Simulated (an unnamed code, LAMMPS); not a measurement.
# A vacancy of Ag at several sites of Ag44Pt56 (at. %) with crystalline order left by the classical run (419 atoms)

Aim: make a vacancy of Ag at several sites of Ag44Pt56 (at. %) with crystalline order left by the classical run (419 atoms), relax each, and compare their energies.

Program: the unnamed code. Level of theory: Kohn-Sham DFT, PBE, PAW (set soft_1), plane waves. Results are calculated unless marked as measured.

### Step 1. Starting point

The cell holds 419 atoms: 184 Ag and 235 Pt. Its edges and angles: a = 18.798 Å, b = 18.798 Å, c = 18.798 Å, α = 90.0°, β = 90.0°, γ = 90.0°. It derives from Ag184Pt235. 419 atoms (184 Ag, 235 Pt) placed at random at 14.4 g/cm³, melted at 2200 K for 10 ps at fixed volume with the EAM universal-3 functions (Foiles, Baskes and Daw, Phys. Rev. B 33, 7983 (1986)). Quenched from 2000 K to 300 K at 20 K/ps and zero pressure, held 5 ps.

What the set-up can't give: The quench rate of 20 K/ps is many orders above laboratory rates, so the cell is likely richer in defects and strain than a real sample. The starting topology of bonds comes from the classical model, and needn't be the one that DFT or experiment would give. The Brillouin zone is sampled at Γ only, in a cell whose shortest periodic width is 19 Å. The levels lack spin–orbit coupling, which is large for the heavy elements here.

### Step 2. Single point at the start

A single point comes first, to see the forces before anything moves.

The input, input.yaml:

```yaml
crystal:
  lattice:
    - [18.79821, 0.0, 0.0]
    - [0.0, 18.79821, 0.0]
    - [0.0, 0.0, 18.79821]
  atoms:
    - { symbol: Ag, position: [0.65349, 0.24412, 0.65517] }
    - { symbol: Ag, position: [0.62581, 0.58919, 0.70982] }
    - { symbol: Ag, position: [0.41383, 0.97435, 0.12286] }
    - { symbol: Ag, position: [0.4911, 0.55684, 0.6455] }
    - { symbol: Ag, position: [0.09046, 0.46664, 0.03074] }
    - { symbol: Ag, position: [0.20688, 0.31515, 0.15949] }
    - { symbol: Ag, position: [0.57178, 0.95366, 0.90163] }
    - { symbol: Ag, position: [0.77466, 0.41789, 0.20545] }
    - { symbol: Ag, position: [0.06172, 0.32046, 0.81389] }
    - { symbol: Ag, position: [0.42914, 0.19107, 0.46253] }
    - { symbol: Ag, position: [0.29076, 0.0572, 0.2986] }
    - { symbol: Ag, position: [0.62365, 0.57592, 0.86302] }
    - { symbol: Ag, position: [0.63684, 0.11767, 0.58896] }
    - { symbol: Ag, position: [0.05161, 0.11761, 0.40698] }
    - { symbol: Ag, position: [0.45836, 0.19503, 0.17204] }
    - { symbol: Ag, position: [0.50003, 0.08607, 0.54129] }
    - { symbol: Ag, position: [0.39579, 0.77292, 0.05016] }
    - { symbol: Ag, position: [0.3792, 0.13624, 0.77434] }
    - { symbol: Ag, position: [0.11251, 0.08854, 0.10855] }
    - { symbol: Ag, position: [0.48655, 0.55714, 0.78781] }
    - { symbol: Ag, position: [0.46841, 0.42158, 0.84757] }
    - { symbol: Ag, position: [0.00832, 0.19105, 0.98552] }
    - { symbol: Ag, position: [0.14343, 0.21789, 0.90691] }
    - { symbol: Ag, position: [0.82919, 0.00724, 0.71927] }
    - { symbol: Ag, position: [0.27976, 0.73549, 0.84709] }
    - { symbol: Ag, position: [0.99729, 0.86034, 0.36992] }
    - { symbol: Ag, position: [0.37481, 0.6523, 0.68796] }
    - { symbol: Ag, position: [0.13358, 0.89868, 0.28357] }
    - { symbol: Ag, position: [0.69733, 0.26008, 0.51696] }
    - { symbol: Ag, position: [0.96032, 0.5909, 0.50421] }
    - { symbol: Ag, position: [0.70758, 0.35446, 0.90416] }
    - { symbol: Ag, position: [0.73096, 0.63231, 0.04571] }
    [... 381 atom lines left out ...]
    - { symbol: Pt, position: [0.60533, 0.59872, 0.56893] }
    - { symbol: Pt, position: [0.71082, 0.99871, 0.8084] }
    - { symbol: Pt, position: [0.3012, 0.87653, 0.64964] }
    - { symbol: Pt, position: [0.70908, 0.64825, 0.329] }
    - { symbol: Pt, position: [0.85578, 0.01604, 0.85355] }
    - { symbol: Pt, position: [0.0117, 0.84658, 0.22599] }
kpoints:
  mp_grid: { grid: [1, 1, 1] }
hamiltonian:
  xc: pbe
  pseudopotentials: { kind: paw, paw: { folder: soft_1 } }
scf:
  occupations: { method: fermi_dirac, width: 0.1 }
output:
  forces: true
```

The run is started by

```
> dft run input.yaml --threads 32 --pin off --max-ram 143360MiB --backend cuda --events-out ev --progress --plain --runs-dir out
```

Numbers of over 12 decimals in the logs are rounded to 6 here.

The program printed:

```text
Engine: dft, aarch64-unknown-linux-gnu
Pseudopotentials: kind: paw
Pseudopotential: Ag, paw, valence charge 19, recommended cutoff 420 eV (normal), soft_1/Ag.paw
Pseudopotential: Pt, paw, valence charge 18, recommended cutoff 420 eV (normal), soft_1/Pt.paw
[... 5 lines on functional and potentials left out ...]
device memory: the entry about to start is reckoned to put 51.2 GiB on a device that reports 182.5 GiB free
GPU FFT provider: cuFFT
GPU libraries: cuBLAS 13.8.1, cuFFT 12.4.0, cuSOLVER 12.3.2
GPU matrix products: emulated (plane waves: as basis.precision tells), large ones in fixed point in workspaces of 1.00 GiB
Crystal: 419 atoms, lattice volume = 6642.774 Å³
Basis set: ecut = 420 eV, 130003 PW (Γ), exchange–correlation on 256×256×256 points (8 copies of the dense FFT grid, shifted against one another)
Bands: 4286, of which v1, the nominal top of the filled ones, is band 3863 counted from 1 (3862 counted from 0)
Symmetry: 1 space group operations
Space group: P1 (ITA 1), of the structure as read, at distance tolerance 1.9e-4 Å
k-points: 1
[... 5 lines on functional and potentials left out ...]
Initial density: superposition of atomic densities (chi_scale 0.1, normalization cell, long waves 39 % of neutral atoms (reshape's long-wave potential 1.39 eV rms, cloud 2.81 Å wide))
Initial wavefunctions: pseudopotential atomic-orbital guess
GPU buffer pool allocated for 2097152 grid points (all kernels)
GPU transforms: local potential and band sums: pruned to the plane-wave sphere, on 125×125×125
Functional: x = pbe(κ = 0.804, μ = 0.219515), c = pbe(β = 0.066725)
SCF iter   1: F=—  HF=-4340375.084971 eV  |F-HF|=—  |Δ(HF+E_count)|=         —  Δρ=1.44e-1  dr2=1.12e4  ethr=3.10e-3  ⟨swp⟩=4.0  Hψ=12834  notcnv=0
preconditioner: auto → Kerker (q_TF=auto, 2.798 Å⁻¹)  [metal: Δε(μ)=0.001 eV  Ē_g=7.299 eV  σ=0.100 eV  W_gap=0.00  n_scr=2516 (ndim 8)  ℏωp=30.1 eV  f_vac=0.000  D(μ)=305.82/eV (n_scr^D=2720)]
SCF iter   2: F=—  HF=-4340055.226836 eV  |F-HF|=—  |Δ(HF+E_count)|=    3.20e2  Δρ=7.36e-2  dr2=4.28e3  ethr=3.10e-3  ⟨swp⟩=3.0  Hψ=7722  notcnv=0  defer=144
SCF iter   3: F=—  HF=-4339914.125134 eV  |F-HF|=—  |Δ(HF+E_count)|=    1.41e2  Δρ=1.79e-2  dr2=1.78e2  ethr=3.10e-3  ⟨swp⟩=2.0  Hψ=6363  notcnv=0  defer=179
SCF iter   4: F=—  HF=-4339901.897921 eV  |F-HF|=—  |Δ(HF+E_count)|=    1.22e1  Δρ=8.93e-3  dr2=8.17e1  ethr=2.31e-3  ⟨swp⟩=2.0  Hψ=7556  notcnv=0  defer=216
SCF iter   5: F=—  HF=-4339899.279917 eV  |F-HF|=—  |Δ(HF+E_count)|=    2.62e0  Δρ=3.10e-3  dr2=4.83e0  ethr=1.06e-3  ⟨swp⟩=2.0  Hψ=4101  notcnv=0  defer=216
SCF iter   6: F=—  HF=-4339899.092571 eV  |F-HF|=—  |Δ(HF+E_count)|=   1.87e-1  Δρ=1.32e-3  dr2=4.32e-1  ethr=6.25e-5  ⟨swp⟩=1.0  Hψ=4070  notcnv=0  defer=216
SCF iter   7: F=—  HF=-4339898.915059 eV  |F-HF|=—  |Δ(HF+E_count)|=   1.78e-1  Δρ=4.52e-4  dr2=8.45e-2  ethr=5.59e-6  ⟨swp⟩=2.0  Hψ=7687  notcnv=0  defer=216
SCF iter   8: F=—  HF=-4339898.989117 eV  |F-HF|=—  |Δ(HF+E_count)|=   7.41e-2  Δρ=1.84e-4  dr2=1.32e-2  ethr=1.09e-6  ⟨swp⟩=2.0  Hψ=7614  notcnv=0  defer=216
SCF iter   9: F=—  HF=-4339898.906869 eV  |F-HF|=—  |Δ(HF+E_count)|=   8.22e-2  Δρ=6.69e-5  dr2=2.34e-3  ethr=1.70e-7  ⟨swp⟩=3.0  Hψ=7851  notcnv=0  defer=216
SCF iter  10: F=—  HF=-4339898.906131 eV  |F-HF|=—  |Δ(HF+E_count)|=   7.38e-4  Δρ=1.97e-5  dr2=1.97e-4  ethr=3.03e-8  ⟨swp⟩=1.0  Hψ=4070  notcnv=0  defer=216
SCF iter  11: F=—  HF=-4339899.049636 eV  |F-HF|=—  |Δ(HF+E_count)|=   1.44e-1  Δρ=9.62e-6  dr2=3.63e-5  ethr=2.55e-9  ⟨swp⟩=1.0  Hψ=4286  notcnv=0  defer=216
SCF iter  12: F=—  HF=-4339899.049634 eV  |F-HF|=—  |Δ(HF+E_count)|=   1.82e-6  Δρ=4.63e-6  dr2=4.83e-6  ethr=4.70e-10  ⟨swp⟩=3.0  Hψ=8255  notcnv=0  defer=216
SCF iter  13: F=-4339899.049633 eV  HF=-4339899.049633 eV  |F-HF|=6.27e-7  |Δ(HF+E_count)|=   3.82e-7  Δρ=1.29e-6  dr2=6.93e-7  ethr=1.29e-11  ⟨swp⟩=3.0  Hψ=9807  notcnv=0
SCF 1 converged in 13 iterations: F = -4339899.049633 eV  dr2 = 6.93e-7
  greatest PAW one-centre occupation: 1.002 electrons in one spin orbital (limit 2), on the Ag atom at site 126 (counted from 0), in its partial waves of l = 0
SCF converged after 13 iterations
Free energy (F): -4339899.049633 eV
Harris-Foulkes:  -4339899.049633 eV  (|F-HF|=6.27e-7)
Internal energy: -4339888.431461 eV  (E = F + TS)
E sigma→0 (E₀):  -4339893.740547 eV
Entropy (-TS):   -10.618172 eV (-25.342 meV/atom)
Fermi energy:    20.274669 eV
--- Per-component energies (eV) ---
  E_band       = -73215.728676
  E_kinetic    = 226873.451449
  E_local      = -725617.532732  (includes V_loc(G=0)·N_el)
  E_nonlocal   = 53855.058788
  E_hartree    = 319670.015152
  E_xc         = -84025.694225
  E_vxc        = -101038.892122  (∫ρ·V_xc dr)
  E_paw        = -2956513.195849  (= ΣΔE_a)
  E_vpaw       = -166628.168774  (= ΣTr[D̂ρ^β])
  E_aug_tail   = 0.330346  (compensation charges beyond the density's cutoff)
  E_ewald      = -1174130.864390
  E_smearing   = -10.618172  (= −TS)
  E_closure    = 0.000000  (closes the sum)
  Σ components = -4339899.049633   (vs F -4339899.049633, Δ=0.00e0)
--- Forces (eV/Å), atoms counted from 1 ---
[... 419 lines of forces left out ...]
  max |Σ_I F_I| component: 2.03e-4 eV/Å
```

The job ended after 11 s (1 × NVIDIA GB200 with 32 threads of Arm Neoverse V2, shared host; peak memory 2.1 GiB).

In the SCF lines HF is the Harris–Foulkes energy and dr2 the Hartree energy of the density residual, in eV; the loop may stop once dr2 is under the threshold and the program's other checks hold. Hψ counts applications of the Hamiltonian.

That memory is the host's; the program planned 51.2 GiB on the GPU.

The r.m.s. force at the start is 0.66 eV/Å.

### Step 3. Relaxation

The atoms are relaxed in the fixed cell, aiming at the force tolerance of the input.

The input, input.yaml:

```yaml
crystal:
  lattice:
    - [18.79821, 0.0, 0.0]
    - [0.0, 18.79821, 0.0]
    - [0.0, 0.0, 18.79821]
  atoms:
    [... the 419 atom lines of step 2 ...]
kpoints:
  mp_grid: { grid: [1, 1, 1] }
hamiltonian:
  xc: pbe
  pseudopotentials: { kind: paw, paw: { folder: soft_1 } }
scf:
  occupations: { method: fermi_dirac, width: 0.1 }
output:
  forces: true
relax:
  f_tol: 0.05
  max_steps: 120
```

The program printed:

```text
[...]
Crystal: 419 atoms, lattice volume = 6642.774 Å³
Basis set: ecut = 420 eV, 130003 PW (Γ), exchange–correlation on 256×256×256 points (8 copies of the dense FFT grid, shifted against one another)
Bands: 4636, of which v1, the nominal top of the filled ones, is band 3863 counted from 1 (3862 counted from 0)
Symmetry: 1 space group operations
[...]
k-points: 1
[...]
SCF iter   1: F=—  HF=-4340375.082132 eV  |F-HF|=—  |Δ(HF+E_count)|=         —  Δρ=1.44e-1  dr2=1.12e4  ethr=3.10e-3  ⟨swp⟩=4.0  Hψ=13656  notcnv=0  defer=244
[...]
SCF iter   2: F=—  HF=-4340066.607124 eV  |F-HF|=—  |Δ(HF+E_count)|=    3.08e2  Δρ=7.68e-2  dr2=4.50e3  ethr=3.10e-3  ⟨swp⟩=2.0  Hψ=7866  notcnv=0  defer=494
[...]
SCF iter  11: F=-4339899.049601 eV  HF=-4339899.049636 eV  |F-HF|=3.43e-5  |Δ(HF+E_count)|=   1.04e-5  Δρ=8.74e-6  dr2=3.61e-5  ethr=8.09e-10  ⟨swp⟩=2.0  Hψ=10483  notcnv=0
SCF 1 converged in 11 iterations: F = -4339899.049601 eV  dr2 = 3.61e-5
[...]
relax step   1: F+E_penalty+E_count = -4339899.04960137 eV  Δ(F+E_penalty+E_count) = +0.000e0 eV  max|allowed force component| = 2.376e0 eV/Å  Δτ_max = 0.0000 Å  (11 SCF iters, dr2 threshold 6.25e-5 eV, accepted)
[... from here on, the SCF cycles and remarks between the steps are left out ...]
relax step   2: F+E_penalty+E_count = -4339919.77056258 eV  Δ(F+E_penalty+E_count) = -2.072e1 eV  max|allowed force component| = 7.177e-1 eV/Å  Δτ_max = 0.1908 Å  (8 SCF iters, dr2 threshold 1.00e-4 eV, accepted)
relax step   3: F+E_penalty+E_count = -4339925.45962835 eV  Δ(F+E_penalty+E_count) = -5.689e0 eV  max|allowed force component| = 3.384e-1 eV/Å  Δτ_max = 0.1927 Å  (8 SCF iters, dr2 threshold 3.22e-5 eV, accepted)
relax step   9: F+E_penalty+E_count = -4339930.35528283 eV  Δ(F+E_penalty+E_count) = -2.770e-1 eV  max|allowed force component| = 1.527e-1 eV/Å  Δτ_max = 0.1948 Å  (9 SCF iters, dr2 threshold 1.53e-5 eV, accepted)
relax step  15: F+E_penalty+E_count = -4339931.01592628 eV  Δ(F+E_penalty+E_count) = -7.414e-2 eV  max|allowed force component| = 1.308e-1 eV/Å  Δτ_max = 0.1467 Å  (9 SCF iters, dr2 threshold 5.89e-6 eV, accepted)
relax step  21: F+E_penalty+E_count = -4339931.71124794 eV  Δ(F+E_penalty+E_count) = -1.824e-1 eV  max|allowed force component| = 9.592e-2 eV/Å  Δτ_max = 0.2000 Å  (11 SCF iters, accepted)
relax step  27: F+E_penalty+E_count = -4339932.38293608 eV  Δ(F+E_penalty+E_count) = -1.439e-1 eV  max|allowed force component| = 1.570e-1 eV/Å  Δτ_max = 0.1949 Å  (7 SCF iters, dr2 threshold 2.12e-5 eV, accepted)
relax step  33: F+E_penalty+E_count = -4339933.72557534 eV  Δ(F+E_penalty+E_count) = -3.074e-1 eV  max|allowed force component| = 2.078e-1 eV/Å  Δτ_max = 0.1901 Å  (7 SCF iters, dr2 threshold 4.89e-5 eV, accepted)
relax step  39: F+E_penalty+E_count = -4339934.79576494 eV  Δ(F+E_penalty+E_count) = -4.650e-2 eV  max|allowed force component| = 8.215e-2 eV/Å  Δτ_max = 0.0856 Å  (10 SCF iters, accepted)
relax step  45: F+E_penalty+E_count = -4339935.52100843 eV  Δ(F+E_penalty+E_count) = -1.068e-1 eV  max|allowed force component| = 2.120e-1 eV/Å  Δτ_max = 0.1666 Å  (8 SCF iters, dr2 threshold 5.04e-5 eV, accepted)
relax step  46: F+E_penalty+E_count = -4339935.75450360 eV  Δ(F+E_penalty+E_count) = -2.335e-1 eV  max|allowed force component| = 9.369e-2 eV/Å  Δτ_max = 0.2000 Å  (8 SCF iters, dr2 threshold 4.01e-5 eV, accepted)
relax step  47: F+E_penalty+E_count = -4339935.83831675 eV  Δ(F+E_penalty+E_count) = -8.381e-2 eV  max|allowed force component| = 2.299e-1 eV/Å  Δτ_max = 0.1983 Å  (11 SCF iters, accepted)
relax step  48: F+E_penalty+E_count = -4339935.91127096 eV  Δ(F+E_penalty+E_count) = -7.295e-2 eV  max|allowed force component| = 1.243e-1 eV/Å  Δτ_max = 0.2000 Å  (8 SCF iters, dr2 threshold 1.03e-5 eV, accepted)
relax step  49: F+E_penalty+E_count = -4339935.97091653 eV  Δ(F+E_penalty+E_count) = -5.965e-2 eV  max|allowed force component| = 6.758e-2 eV/Å  Δτ_max = 0.2000 Å  (9 SCF iters, dr2 threshold 4.52e-6 eV, accepted)
relax step  50: F+E_penalty+E_count = -4339936.01228781 eV  Δ(F+E_penalty+E_count) = -4.137e-2 eV  max|allowed force component| = 1.432e-1 eV/Å  Δτ_max = 0.1974 Å  (10 SCF iters, accepted)
relax step  51: F+E_penalty+E_count = -4339936.04349675 eV  Δ(F+E_penalty+E_count) = -3.121e-2 eV  max|allowed force component| = 1.458e-1 eV/Å  Δτ_max = 0.1920 Å  (8 SCF iters, dr2 threshold 6.06e-6 eV, accepted)
relax step  52: F+E_penalty+E_count = -4339936.11054757 eV  Δ(F+E_penalty+E_count) = -6.705e-2 eV  max|allowed force component| = 9.864e-2 eV/Å  Δτ_max = 0.2000 Å  (8 SCF iters, dr2 threshold 2.13e-5 eV, accepted)
relax step  53: F+E_penalty+E_count = -4339936.13653833 eV  Δ(F+E_penalty+E_count) = -2.599e-2 eV  max|allowed force component| = 2.068e-1 eV/Å  Δτ_max = 0.1951 Å  (8 SCF iters, dr2 threshold 4.45e-6 eV, accepted)
relax step  54: F+E_penalty+E_count = -4339936.17351707 eV  Δ(F+E_penalty+E_count) = -3.698e-2 eV  max|allowed force component| = 7.382e-2 eV/Å  Δτ_max = 0.0783 Å  (7 SCF iters, dr2 threshold 1.96e-5 eV, accepted)
relax step  55: F+E_penalty+E_count = -4339936.21451412 eV  Δ(F+E_penalty+E_count) = -4.100e-2 eV  max|allowed force component| = 7.731e-2 eV/Å  Δτ_max = 0.1947 Å  (11 SCF iters, accepted)
relax step  56: F+E_penalty+E_count = -4339936.23473059 eV  Δ(F+E_penalty+E_count) = -2.022e-2 eV  max|allowed force component| = 8.450e-2 eV/Å  Δτ_max = 0.1949 Å  (10 SCF iters, accepted)
relax step  57: F+E_penalty+E_count = -4339936.24690849 eV  Δ(F+E_penalty+E_count) = -1.218e-2 eV  max|allowed force component| = 1.943e-1 eV/Å  Δτ_max = 0.2000 Å  (8 SCF iters, dr2 threshold 7.14e-6 eV, accepted)
relax step  58: F+E_penalty+E_count = -4339936.27694570 eV  Δ(F+E_penalty+E_count) = -3.004e-2 eV  max|allowed force component| = 4.673e-2 eV/Å  Δτ_max = 0.0425 Å  (6 SCF iters, dr2 threshold 3.77e-5 eV, accepted)
relax step  59: F+E_penalty+E_count = -4339936.27695401 eV  Δ(F+E_penalty+E_count) = -8.315e-6 eV  max|allowed force component| = 4.650e-2 eV/Å  Δτ_max = 0.0000 Å  (6 SCF iters, accepted)
SCF converged after 6 iterations
Free energy (F): -4339936.276954 eV
[...]
Internal energy: -4339925.715284 eV  (E = F + TS)
E sigma→0 (E₀):  -4339930.996119 eV
Entropy (-TS):   -10.561670 eV (-25.207 meV/atom)
Fermi energy:    20.305671 eV
[...]
--- Forces (eV/Å), atoms counted from 1 ---
[... 419 lines of forces left out ...]
  max |Σ_I F_I| component: 2.13e-5 eV/Å
--- Relaxed structure (59 steps of the walk, 59 accepted, 0 SCFs on fresh bases) ---
  F+E_penalty+E_count = -4339936.27695401 eV   max|allowed force component| = 4.650e-2 eV/Å
  atoms:
[... 419 atom lines left out ...]
```

It took 7.1 min on 1 × NVIDIA GB200 with 32 threads; peak memory 2.5 GiB.

The relaxation converged after 59 steps, 37.2 eV below its start, with a largest force component of 0.046 eV/Å.

(Part 1 of 3 ends here.)

[Logs are printed without paths, hosts, clocks, repeated set-up lines and the standing remarks that a program may print on its own settings, such as how far it seeks lower states.]

[Hosts, paths, dates, database ids (printed as entryN), source tags and the programs' standing remarks are cut or masked in the printed files.]
